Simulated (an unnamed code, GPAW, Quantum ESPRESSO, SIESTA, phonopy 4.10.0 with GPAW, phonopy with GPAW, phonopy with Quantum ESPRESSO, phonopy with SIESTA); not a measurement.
## CsH: heat capacity C_V against temperature, fitted and tested on a withheld row

System: CsH, 1 Cs and 1 H in the cell, space group Pm-3m. Cell as run: a = 3.647, b = 3.647, c = 3.647 Å, angles 90.0, 90.0, 90.0°, 2 atoms.

Method: DFT LDA, scalar-relativistic, plane waves, GPAW PAW setups (phonopy 4.10.0 with GPAW 26.7.0). Settings shared by all rows: cutoff 650 eV, smearing width 0.01 eV, 3×3×3 k-mesh, own relaxed cell on, 2×2×2 supercell, displacement 0.03 Å, n displaced cells 2. These are harmonic frequencies at zero temperature: anharmonic shifts and linewidths and thermal expansion are left out. Spin-orbit coupling is left out, which can matter for the heavy elements here. The q mesh stands for a supercell only 7.3 Å across, so branches between the solved wavevectors are rough. The structure comes from a database and need not be the phase that is stable at ambient conditions.

Harmonic thermodynamic functions per atom, summed by phonopy over a mesh off the zone centre; melting is ignored.

The table, with one value held back:

| temperature (K) | heat capacity C_V (J/mol-atom/K) |
| --- | --- |
| 0 | 0.00 |
| 50 | 9.56 |
| 100 | 12.09 |
| 200 | 16.72 |
| 300 | 20.04 |
| 400 | 21.84 |
| 500 | ? |
| 600 | 23.43 |
| 700 | 23.81 |
| 800 | 24.06 |
| 900 | 24.24 |
| 1000 | 24.37 |

Choose a law, fit it, and give the withheld heat capacity C_V (temperature = 500 K).

**Law.** At high temperature the harmonic heat capacity approaches 3R as C_V = 3R (1 − Θ²/20T² + b/T⁴), a parabola in 1/T², with Θ the second-moment Debye temperature. Only rows above 0.85 × 3R are used. In symbols, C_V = c0 + c1 w + c2 w², w = 10⁴/T², with heat capacity C_V in J/mol-atom/K.

**Fit.** Least squares on 6 rows gives c0 = 24.9342, c1 = -57.8836 and c2 = 134.022.

| temperature (K) | w | computed | fit | computed − fit |
| --- | --- | --- | --- | --- |
| 400 | 0.0625 | 21.84 | 21.840 | 0.000 |
| 600 | 0.027778 | 23.43 | 23.430 | 0.000 |
| 700 | 0.020408 | 23.81 | 23.809 | 0.001 |
| 800 | 0.015625 | 24.06 | 24.062 | -0.002 |
| 900 | 0.012346 | 24.24 | 24.240 | 0.000 |
| 1000 | 0.01 | 24.37 | 24.369 | 0.001 |

The intercept, 24.93, stands against 3R = 24.94 J/(mol K). From the linear term, Θ = √(−20 × 10⁴ c1 / c0) = 681 K.

**Prediction.** At temperature = 500 K, w = 0.04, so the law predicts 22.833 J/mol-atom/K. The computed value is 22.84 J/mol-atom/K, within one unit of its last digit of the prediction. The row lies between fitted rows, so this is an interpolation. The miss is of the size of the rounding of the printed values.

Measured cost: 61 s on 4 MPI ranks of Intel Xeon Platinum 8488C (Sapphire Rapids), shared host (GPAW, forces on displaced supercells, LDA, CsH, 2 atoms in the unit cell, k-mesh 3×3×3, supercell 2×2×2).

[Hosts, paths, dates, database ids (printed as entryN), source tags and the programs' standing remarks are cut or masked in the printed files.]

[This study's Quantum ESPRESSO runs used version 7.5.]
